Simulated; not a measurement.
# AlP: band edges against volume, part 2 of 3

Aim: follow the gap, extrema and masses of AlP with volume. The cell was relaxed beforehand at this level; its volume lies 2.1 % under that of the starting entry.

DFT LDA, scalar-relativistic, plane waves, PAW.

So far, gap (eV): step 5 (effective masses, V/V0 1.06) 1.83.

## 6. Another volume, V/V0 1.03

The next volume of the series.

The cell differs from the one that the last finished run ended in (a 3.911 → 3.873 Å, b 3.911 → 3.873 Å, c 6.420 → 6.361 Å).

File input.yaml:

```yaml
crystal:
  lattice:
    - [3.8727188587, -2.894e-07, 0.0]
    - [-1.9363591788, 3.3538730581, 0.0]
    - [0.0, 0.0, 6.3609999437]
  atoms:
    - { symbol: Al, position: [0.3333333333, 0.6666666667, 0.0001397082] }
    - { symbol: Al, position: [0.6666666667, 0.3333333333, 0.5001397082] }
    - { symbol: P, position: [0.3333333333, 0.6666666667, 0.3748602918] }
    - { symbol: P, position: [0.6666666667, 0.3333333333, 0.8748602918] }
kpoints:
  mp_grid: { grid: [9, 9, 4] }
hamiltonian:
  xc: lda
scf:
  occupations: { method: gaussian, width: 0.02 }
output:
  forces: true
  stress: true
  eigenvalues: true
relax:
  adjacent_minimum: "off"
  f_tol: 0.001
  max_steps: 60
  cell: { stress_tol: 0.02, fix: [volume] }
```

The run is started by

```sh
$ dft run input.yaml --threads 4 --pin off --max-ram 8192MiB --backend cpu --events-out ev --progress --plain --runs-dir out
```

Numbers of over 12 decimals in the logs are rounded to 6 here.

The log of the run:

```text
[...]
Crystal: 4 atoms, lattice volume = 82.621 Å³
Basis set: ecut = 420 eV, 1641 PW (Γ)
Bands: 12, of which v1, the nominal top of the filled ones, is band 8 counted from 1 (7 counted from 0)
Symmetry: 12 space group operations
[...]
k-points: 36 of 324 (time reversal used)
[...]
--- Relaxed structure (3 steps of the walk, 3 accepted, 1 SCFs on fresh bases) ---
[...]
cell:  # Å, volume = 82.6205 Å³
    - [3.873145, -2.8938692592961436e-7, 0]
    - [-1.936572, 3.354242, 0]
    - [0.0, 0, 6.359601]
  atoms:
    - { symbol: Al, position: [0.333333, 0.666667, 6.640761063968128e-5] }
    - { symbol: Al, position: [0.666667, 0.333333, 0.500066] }
    - { symbol: P, position: [0.333333, 0.666667, 0.374934] }
    - { symbol: P, position: [0.666667, 0.333333, 0.874934] }
[key lines of the parts left out:]
SCF converged after 3 iterations
Free energy (F): -2480.051855 eV
Fermi energy:    5.746449 eV
P = ⅓ Tr σ = -2.5010 GPa (-25.010 kbar)
```

Run time: 8.1 s. Hardware: 4 threads of Arm Neoverse N1, shared host; peak memory 0.39 GiB; 30 s of CPU time.

Little changed from the start: no atom moved by 0.005 Å and no cell edge by 0.1 %.

## 7. Bands over the whole zone, band mesh 12×12×8, V/V0 1.03

File input.yaml:

```yaml
crystal:
  lattice:
    - [3.8731446829, -2.894e-07, 0.0]
    - [-1.9365720908, 3.3542418326, 0.0]
    - [0.0, 0.0, 6.3596013291]
  atoms:
    - { symbol: Al, position: [0.3333333333, 0.6666666667, 6.64076e-05] }
    - { symbol: Al, position: [0.6666666667, 0.3333333333, 0.5000664076] }
    - { symbol: P, position: [0.3333333333, 0.6666666667, 0.3749335924] }
    - { symbol: P, position: [0.6666666667, 0.3333333333, 0.8749335924] }
kpoints:
  mp_grid: { grid: [9, 9, 4] }
  band_path:
    path:
      - [[0.0, 0.0, 0.0], [0.5, 0.0, 0.0], [0.33333333, 0.33333333, 0.0], [0.0, 0.0, 0.0], [0.0, 0.0, 0.5], [0.5, 0.0, 0.5], [0.33333333, 0.33333333, 0.5], [0.0, 0.0, 0.5]]
      - [[0.5, 0.0, 0.5], [0.5, 0.0, 0.0]]
      - [[0.33333333, 0.33333333, 0.5], [0.33333333, 0.33333333, 0.0]]
    npoints: 8
hamiltonian:
  xc: lda
scf:
  occupations: { method: gaussian, width: 0.01 }
  n_extra_bands: 10
output:
  eigenvalues: true
  boltztrap: { nscf_kmesh: [12, 12, 8] }
checkpoint:
  read: start.run
  write: ck
  compress: false
  write_wavefunctions: false
  write_every: 100000
```

The log of the run:

```text
[...]
Crystal: 4 atoms, lattice volume = 82.621 Å³
Basis set: ecut = 420 eV, 1641 PW (Γ)
Bands: 18, of which v1, the nominal top of the filled ones, is band 8 counted from 1 (7 counted from 0)
Symmetry: 12 space group operations
[...]
k-points: 36 of 324 (time reversal used)
[...]
--- Band table (eV; the first three rows and the last of 36) ---
  k-point 0: bands = [... 4 lower, 3.8994, 4.7069, 4.8212, 4.8212, 7.0602, 7.8194, 8.9659, 8.9659, ... 6 higher]
  k-point 1: bands = [... 4 lower, 4.0135, 4.0135, 4.6604, 4.6604, 7.2749, 8.5157, 9.0769, 9.0769, ... 6 higher]
  k-point 2: bands = [... 4 lower, 4.3141, 4.3141, 4.3141, 4.3141, 7.8762, 7.8762, 9.4830, 9.4830, ... 6 higher]
  k-point 35: bands = [... 4 lower, 1.3695, 1.3695, 3.5916, 3.5916, 7.7926, 7.7926, 9.4062, 9.4062, ... 6 higher]
[key lines of the parts left out:]
SCF converged after 6 iterations
Free energy (F): -2480.051855 eV
Fermi energy:    5.746538 eV
```

Elapsed: 9.1 s, on 4 threads; peak memory 0.38 GiB.

## 8. Effective masses, V/V0 1.03

input.yaml, the sections that differ from step 7:

```yaml
kpoints:
  mp_grid: { grid: [9, 9, 4] }
output:
  eigenvalues: true
  eigenstates:
    kpoints:
      - [0.0, -0.5, 0.0]
      - [0.004931441, -0.50246572, 0.0]
      - [0.0, -0.495729247, 0.0]
      - [0.0, -0.5, 0.008097296]
      - [0.003487055, -0.498723649, 0.0]
      - [0.003487056, -0.504763406, 0.0]
      - [0.003487055, -0.501743527, 0.005725653]
      - [0.003487055, -0.501743527, -0.005725653]
      [... 204 more points cut here ...]
# crystal, hamiltonian, scf, checkpoint: as in step 7
```

The log of the run:

```text
[...]
Crystal: 4 atoms, lattice volume = 82.621 Å³
Basis set: ecut = 420 eV, 1641 PW (Γ)
Bands: 18, of which v1, the nominal top of the filled ones, is band 8 counted from 1 (7 counted from 0)
Symmetry: 12 space group operations
[...]
k-points: 36 of 324 (time reversal used)
[...]
--- Band table (eV; the first three rows and the last of 36) ---
  k-point 0: bands = [... 4 lower, 3.8994, 4.7069, 4.8212, 4.8212, 7.0602, 7.8194, 8.9659, 8.9659, ... 6 higher]
  k-point 1: bands = [... 4 lower, 4.0135, 4.0135, 4.6604, 4.6604, 7.2749, 8.5157, 9.0769, 9.0769, ... 6 higher]
  k-point 2: bands = [... 4 lower, 4.3141, 4.3141, 4.3141, 4.3141, 7.8762, 7.8762, 9.4830, 9.4830, ... 6 higher]
  k-point 35: bands = [... 4 lower, 1.3695, 1.3695, 3.5916, 3.5916, 7.7926, 7.7926, 9.4062, 9.4062, ... 6 higher]
[key lines of the parts left out:]
SCF converged after 6 iterations
Free energy (F): -2480.051855 eV
Fermi energy:    5.746538 eV
```

Elapsed: 13 s, on 4 threads; peak memory 0.4 GiB; 50 s of CPU time.

Principal masses from central differences at 0.008 and 0.03 1/Å; none where several bands meet, where no mass tensor could be fitted or where the gap at the point is too small for a parabola; further search points (duplicates, points on the flank of a listed extremum, points without a mass tensor) are left out. Band extrema:

```tsv
band	point	k1	k2	k3	valleys in the zone	degeneracy	E - E_VBM (eV)	direct gap there (eV)	m1 (m_e)	m2 (m_e)	m3 (m_e)	DOS mass of one valley (m_e)	conductivity mass (m_e)	non-parabolicity (1/eV)
conduction	M	0	-0.5	0	3	1	1.812	2.661	0.133	1.03	1.04	0.524	0.318	-
conduction	K	0.3333	0.3333	0	2	1	2.114	4.548	0.28	0.487	0.49	0.406	0.392	-
valence	Γ	0	0	0	1	2	0	2.239	-	-	-	-	-	-
```

At V/V0 = 1.03 the gap is 1.81 eV, from Γ to M, against 1.83 eV (Γ to M) at 1.06.

## 9. Another volume, V/V0 0.97

The next volume of the series.

The cell differs from the one that the last finished run ended in (a 3.873 → 3.796 Å, b 3.873 → 3.796 Å, c 6.360 → 6.235 Å).

File input.yaml:

```yaml
crystal:
  lattice:
    - [3.796011099, -2.836e-07, 0.0]
    - [-1.8980053039, 3.2874421866, 0.0]
    - [0.0, 0.0, 6.2350062754]
  atoms:
    - { symbol: Al, position: [0.3333333333, 0.6666666667, 0.0001397082] }
    - { symbol: Al, position: [0.6666666667, 0.3333333333, 0.5001397082] }
    - { symbol: P, position: [0.3333333333, 0.6666666667, 0.3748602918] }
    - { symbol: P, position: [0.6666666667, 0.3333333333, 0.8748602918] }
kpoints:
  mp_grid: { grid: [9, 9, 4] }
hamiltonian:
  xc: lda
scf:
  occupations: { method: gaussian, width: 0.02 }
output:
  forces: true
  stress: true
  eigenvalues: true
relax:
  adjacent_minimum: "off"
  f_tol: 0.001
  max_steps: 60
  cell: { stress_tol: 0.02, fix: [volume] }
```

The log of the run:

```text
[...]
Crystal: 4 atoms, lattice volume = 77.808 Å³
Basis set: ecut = 420 eV, 1521 PW (Γ)
Bands: 12, of which v1, the nominal top of the filled ones, is band 8 counted from 1 (7 counted from 0)
Symmetry: 12 space group operations
[...]
k-points: 36 of 324 (time reversal used)
[...]
--- Relaxed structure (3 steps of the walk, 3 accepted, 1 SCFs on fresh bases) ---
[...]
cell:  # Å, volume = 77.8077 Å³
    - [3.795469, -2.8355675943374067e-7, 0]
    - [-1.897734, 3.286973, 0]
    - [0, 0, 6.236786]
  atoms:
    - { symbol: Al, position: [0.333333, 0.666667, 0.000220736] }
    - { symbol: Al, position: [0.666667, 0.333333, 0.500221] }
    - { symbol: P, position: [0.333333, 0.666667, 0.374779] }
    - { symbol: P, position: [0.666667, 0.333333, 0.874779] }
[key lines of the parts left out:]
SCF converged after 3 iterations
Free energy (F): -2480.049735 eV
Fermi energy:    6.317924 eV
P = ⅓ Tr σ = 2.9202 GPa (29.202 kbar)
```

Elapsed: 7.8 s, on 4 threads; peak memory 0.38 GiB.

Little changed from the start: no atom moved by 0.005 Å and no cell edge by 0.1 %.

## 10. Band mesh and path, band mesh 12×12×8, V/V0 0.97

File input.yaml:

```yaml
crystal:
  lattice:
    - [3.7954694452, -2.836e-07, 0.0]
    - [-1.897734477, 3.2869731006, 0.0]
    - [0.0, 0.0, 6.2367860058]
  atoms:
    - { symbol: Al, position: [0.3333333333, 0.6666666667, 0.0002207359] }
    - { symbol: Al, position: [0.6666666667, 0.3333333333, 0.5002207359] }
    - { symbol: P, position: [0.3333333333, 0.6666666667, 0.3747792641] }
    - { symbol: P, position: [0.6666666667, 0.3333333333, 0.8747792641] }
kpoints:
  mp_grid: { grid: [9, 9, 4] }
  band_path:
    path:
      - [[0.0, 0.0, 0.0], [0.5, 0.0, 0.0], [0.33333333, 0.33333333, 0.0], [0.0, 0.0, 0.0], [0.0, 0.0, 0.5], [0.5, 0.0, 0.5], [0.33333333, 0.33333333, 0.5], [0.0, 0.0, 0.5]]
      - [[0.5, 0.0, 0.5], [0.5, 0.0, 0.0]]
      - [[0.33333333, 0.33333333, 0.5], [0.33333333, 0.33333333, 0.0]]
    npoints: 8
hamiltonian:
  xc: lda
scf:
  occupations: { method: gaussian, width: 0.01 }
  n_extra_bands: 10
output:
  eigenvalues: true
  boltztrap: { nscf_kmesh: [12, 12, 8] }
checkpoint:
  read: start.run
  write: ck
  compress: false
  write_wavefunctions: false
  write_every: 100000
```

The log of the run:

```text
[...]
Crystal: 4 atoms, lattice volume = 77.808 Å³
Basis set: ecut = 420 eV, 1521 PW (Γ)
Bands: 18, of which v1, the nominal top of the filled ones, is band 8 counted from 1 (7 counted from 0)
Symmetry: 12 space group operations
[...]
k-points: 36 of 324 (time reversal used)
[...]
--- Band table (eV; the first three rows and the last of 36) ---
  k-point 0: bands = [... 4 lower, 4.4465, 5.2832, 5.4188, 5.4188, 7.8581, 8.9074, 9.6171, 9.6171, ... 6 higher]
  k-point 1: bands = [... 4 lower, 4.5665, 4.5665, 5.2490, 5.2490, 8.0785, 9.4789, 9.7192, 9.7192, ... 6 higher]
  k-point 2: bands = [... 4 lower, 4.8834, 4.8834, 4.8834, 4.8834, 8.6999, 8.6999, 10.1290, 10.1290, ... 6 higher]
  k-point 35: bands = [... 4 lower, 1.7137, 1.7137, 4.1169, 4.1169, 8.4556, 8.4556, 9.9907, 9.9907, ... 6 higher]
[key lines of the parts left out:]
SCF converged after 6 iterations
Free energy (F): -2480.049735 eV
Fermi energy:    6.318016 eV
```

Wall time 8.8 s (4 threads); peak memory 0.37 GiB.

## 11. Effective masses, V/V0 0.97

input.yaml, the sections that differ from step 10:

```yaml
kpoints:
  mp_grid: { grid: [9, 9, 4] }
output:
  eigenvalues: true
  eigenstates:
    kpoints:
      - [0.0, -0.5, 0.0]
      - [0.004832542, -0.502416271, 0.0]
      - [0.0, -0.495814896, 0.0]
      - [0.0, -0.5, 0.007940923]
      - [0.003417123, -0.498749246, 0.0]
      - [0.003417123, -0.504667877, 0.0]
      - [0.003417123, -0.501708561, 0.00561508]
      - [0.003417123, -0.501708561, -0.00561508]
      [... 204 more points cut here ...]
# crystal, hamiltonian, scf, checkpoint: as in step 10
```

The log of the run:

```text
[...]
Crystal: 4 atoms, lattice volume = 77.808 Å³
Basis set: ecut = 420 eV, 1521 PW (Γ)
Bands: 18, of which v1, the nominal top of the filled ones, is band 8 counted from 1 (7 counted from 0)
Symmetry: 12 space group operations
[...]
k-points: 36 of 324 (time reversal used)
[...]
--- Band table (eV; the first three rows and the last of 36) ---
  k-point 0: bands = [... 4 lower, 4.4465, 5.2832, 5.4188, 5.4188, 7.8581, 8.9074, 9.6171, 9.6171, ... 6 higher]
  k-point 1: bands = [... 4 lower, 4.5665, 4.5665, 5.2490, 5.2490, 8.0785, 9.4789, 9.7192, 9.7192, ... 6 higher]
  k-point 2: bands = [... 4 lower, 4.8834, 4.8834, 4.8834, 4.8834, 8.6999, 8.6999, 10.1290, 10.1290, ... 6 higher]
  k-point 35: bands = [... 4 lower, 1.7137, 1.7137, 4.1169, 4.1169, 8.4556, 8.4556, 9.9907, 9.9907, ... 6 higher]
[key lines of the parts left out:]
SCF converged after 6 iterations
Free energy (F): -2480.049735 eV
Fermi energy:    6.318016 eV
```

The job ended after 14 s (4 threads; peak memory 0.39 GiB).

Principal masses from central differences at 0.008 and 0.03 1/Å; none where several bands meet, where no mass tensor could be fitted or where the gap at the point is too small for a parabola; further search points (duplicates, points on the flank of a listed extremum, points without a mass tensor) are left out. Band extrema:

```tsv
band	point	k1	k2	k3	valleys in the zone	degeneracy	E - E_VBM (eV)	direct gap there (eV)	m1 (m_e)	m2 (m_e)	m3 (m_e)	DOS mass of one valley (m_e)	conductivity mass (m_e)	non-parabolicity (1/eV)
conduction	M	0	-0.5	0	3	1	1.756	2.65	0.13	1.02	1.02	0.512	0.311	-
conduction	K	0.3333	0.3333	0	2	1	1.949	4.563	0.272	0.461	0.461	0.387	0.374	-
valence	Γ	0	0	0	1	2	0	2.439	-	-	-	-	-	-
```

At V/V0 = 0.97 the gap is 1.76 eV, from Γ to M, against 1.81 eV (Γ to M) at 1.03.

## 12. Another volume, V/V0 0.94

The next volume of the series.

The cell differs from the one that the last finished run ended in (a 3.795 → 3.756 Å, b 3.795 → 3.756 Å, c 6.237 → 6.170 Å).

File input.yaml:

```yaml
crystal:
  lattice:
    - [3.756466441, -2.807e-07, 0.0]
    - [-1.8782329774, 3.2531955067, 0.0]
    - [0.0, 0.0, 6.1700535699]
  atoms:
    - { symbol: Al, position: [0.3333333333, 0.6666666667, 0.0001397082] }
    - { symbol: Al, position: [0.6666666667, 0.3333333333, 0.5001397082] }
    - { symbol: P, position: [0.3333333333, 0.6666666667, 0.3748602918] }
    - { symbol: P, position: [0.6666666667, 0.3333333333, 0.8748602918] }
kpoints:
  mp_grid: { grid: [9, 9, 4] }
hamiltonian:
  xc: lda
scf:
  occupations: { method: gaussian, width: 0.02 }
output:
  forces: true
  stress: true
  eigenvalues: true
relax:
  adjacent_minimum: "off"
  f_tol: 0.001
  max_steps: 60
  cell: { stress_tol: 0.02, fix: [volume] }
```

The log of the run:

```text
[...]
Crystal: 4 atoms, lattice volume = 75.401 Å³
Basis set: ecut = 420 eV, 1497 PW (Γ)
Bands: 12, of which v1, the nominal top of the filled ones, is band 8 counted from 1 (7 counted from 0)
Symmetry: 12 space group operations
[...]
k-points: 36 of 324 (time reversal used)
[...]
--- Relaxed structure (3 steps of the walk, 3 accepted, 1 SCFs on fresh bases) ---
[...]
cell:  # Å, volume = 75.4013 Å³
    - [3.755275, -2.8061482726106345e-7, 0]
    - [-1.877637, 3.252164, 0]
    - [0, 0, 6.173969]
  atoms:
    - { symbol: Al, position: [0.333333, 0.666667, 0.000316274] }
    - { symbol: Al, position: [0.666667, 0.333333, 0.500316] }
    - { symbol: P, position: [0.333333, 0.666667, 0.374684] }
    - { symbol: P, position: [0.666667, 0.333333, 0.874684] }
[key lines of the parts left out:]
SCF converged after 3 iterations
Free energy (F): -2479.980957 eV
Fermi energy:    6.628528 eV
P = ⅓ Tr σ = 6.3217 GPa (63.217 kbar)
```

Elapsed: 7.6 s, on 4 threads; peak memory 0.38 GiB.

Little changed from the start: no atom moved by 0.005 Å and no cell edge by 0.1 %.

## 13. Bands over the whole zone, band mesh 18×18×8, V/V0 0.94

File input.yaml:

```yaml
crystal:
  lattice:
    - [3.7552751043, -2.806e-07, 0.0]
    - [-1.8776373091, 3.2521637788, 0.0]
    - [0.0, 0.0, 6.17396901]
  atoms:
    - { symbol: Al, position: [0.3333333333, 0.6666666667, 0.0003162739] }
    - { symbol: Al, position: [0.6666666667, 0.3333333333, 0.5003162739] }
    - { symbol: P, position: [0.3333333333, 0.6666666667, 0.3746837261] }
    - { symbol: P, position: [0.6666666667, 0.3333333333, 0.8746837261] }
kpoints:
  mp_grid: { grid: [9, 9, 4] }
  band_path:
    path:
      - [[0.0, 0.0, 0.0], [0.5, 0.0, 0.0], [0.33333333, 0.33333333, 0.0], [0.0, 0.0, 0.0], [0.0, 0.0, 0.5], [0.5, 0.0, 0.5], [0.33333333, 0.33333333, 0.5], [0.0, 0.0, 0.5]]
      - [[0.5, 0.0, 0.5], [0.5, 0.0, 0.0]]
      - [[0.33333333, 0.33333333, 0.5], [0.33333333, 0.33333333, 0.0]]
    npoints: 8
hamiltonian:
  xc: lda
scf:
  occupations: { method: gaussian, width: 0.01 }
  n_extra_bands: 10
output:
  eigenvalues: true
  boltztrap: { nscf_kmesh: [18, 18, 8] }
checkpoint:
  read: start.run
  write: ck
  compress: false
  write_wavefunctions: false
  write_every: 100000
```

The log of the run:

```text
[...]
Crystal: 4 atoms, lattice volume = 75.401 Å³
Basis set: ecut = 420 eV, 1497 PW (Γ)
Bands: 18, of which v1, the nominal top of the filled ones, is band 8 counted from 1 (7 counted from 0)
Symmetry: 12 space group operations
[...]
k-points: 36 of 324 (time reversal used)
[...]
--- Band table (eV; the first three rows and the last of 36) ---
  k-point 0: bands = [... 4 lower, 4.7469, 5.5971, 5.7458, 5.7458, 8.2905, 9.4836, 9.9704, 9.9704, ... 6 higher]
  k-point 1: bands = [... 4 lower, 4.8702, 4.8702, 5.5713, 5.5713, 8.5131, 9.9641, 10.0671, 10.0671, ... 6 higher]
  k-point 2: bands = [... 4 lower, 5.1956, 5.1956, 5.1956, 5.1956, 9.1412, 9.1412, 10.4783, 10.4783, ... 6 higher]
  k-point 35: bands = [... 4 lower, 1.9017, 1.9017, 4.4043, 4.4043, 8.8108, 8.8108, 10.3057, 10.3057, ... 6 higher]
[key lines of the parts left out:]
SCF converged after 6 iterations
Free energy (F): -2479.980957 eV
Fermi energy:    6.628621 eV
```

The job ended after 12 s (4 threads; peak memory 0.37 GiB; 46 s of CPU time).

## 14. Effective masses, V/V0 0.94

input.yaml, the sections that differ from step 13:

```yaml
kpoints:
  mp_grid: { grid: [9, 9, 4] }
output:
  eigenvalues: true
  eigenstates:
    kpoints:
      - [0.0, -0.5, 0.0]
      - [0.004781365, -0.502390682, 0.0]
      - [0.0, -0.495859216, 0.0]
      - [0.0, -0.5, 0.007860941]
      - [0.003380935, -0.498762491, 0.0]
      - [0.003380936, -0.504618444, 0.0]
      - [0.003380935, -0.501690468, 0.005558525]
      - [0.003380935, -0.501690468, -0.005558525]
      [... 204 more points cut here ...]
# crystal, hamiltonian, scf, checkpoint: as in step 13
```

The log of the run:

```text
[...]
Crystal: 4 atoms, lattice volume = 75.401 Å³
Basis set: ecut = 420 eV, 1497 PW (Γ)
Bands: 18, of which v1, the nominal top of the filled ones, is band 8 counted from 1 (7 counted from 0)
Symmetry: 12 space group operations
[...]
k-points: 36 of 324 (time reversal used)
[...]
--- Band table (eV; the first three rows and the last of 36) ---
  k-point 0: bands = [... 4 lower, 4.7469, 5.5971, 5.7458, 5.7458, 8.2905, 9.4836, 9.9704, 9.9704, ... 6 higher]
  k-point 1: bands = [... 4 lower, 4.8702, 4.8702, 5.5713, 5.5713, 8.5131, 9.9641, 10.0671, 10.0671, ... 6 higher]
  k-point 2: bands = [... 4 lower, 5.1956, 5.1956, 5.1956, 5.1956, 9.1412, 9.1412, 10.4783, 10.4783, ... 6 higher]
  k-point 35: bands = [... 4 lower, 1.9017, 1.9017, 4.4043, 4.4043, 8.8108, 8.8108, 10.3057, 10.3057, ... 6 higher]
[key lines of the parts left out:]
SCF converged after 6 iterations
Free energy (F): -2479.980957 eV
Fermi energy:    6.628621 eV
```

The job ended after 12 s (4 threads; peak memory 0.38 GiB).

At V/V0 = 0.94 the gap is 1.72 eV, from Γ to M, against 1.76 eV (Γ to M) at 0.97.

[end of part 2 of 3]

[Launcher and loader lines and one remark on files are left out of these logs.]

[Logs are printed without paths, hosts, clocks, repeated set-up lines and the standing remarks that a program may print on its own settings, such as how far it seeks lower states.]

[Hosts, paths, dates, database ids (printed as entryN), source tags and the programs' standing remarks are cut or masked in the printed files.]
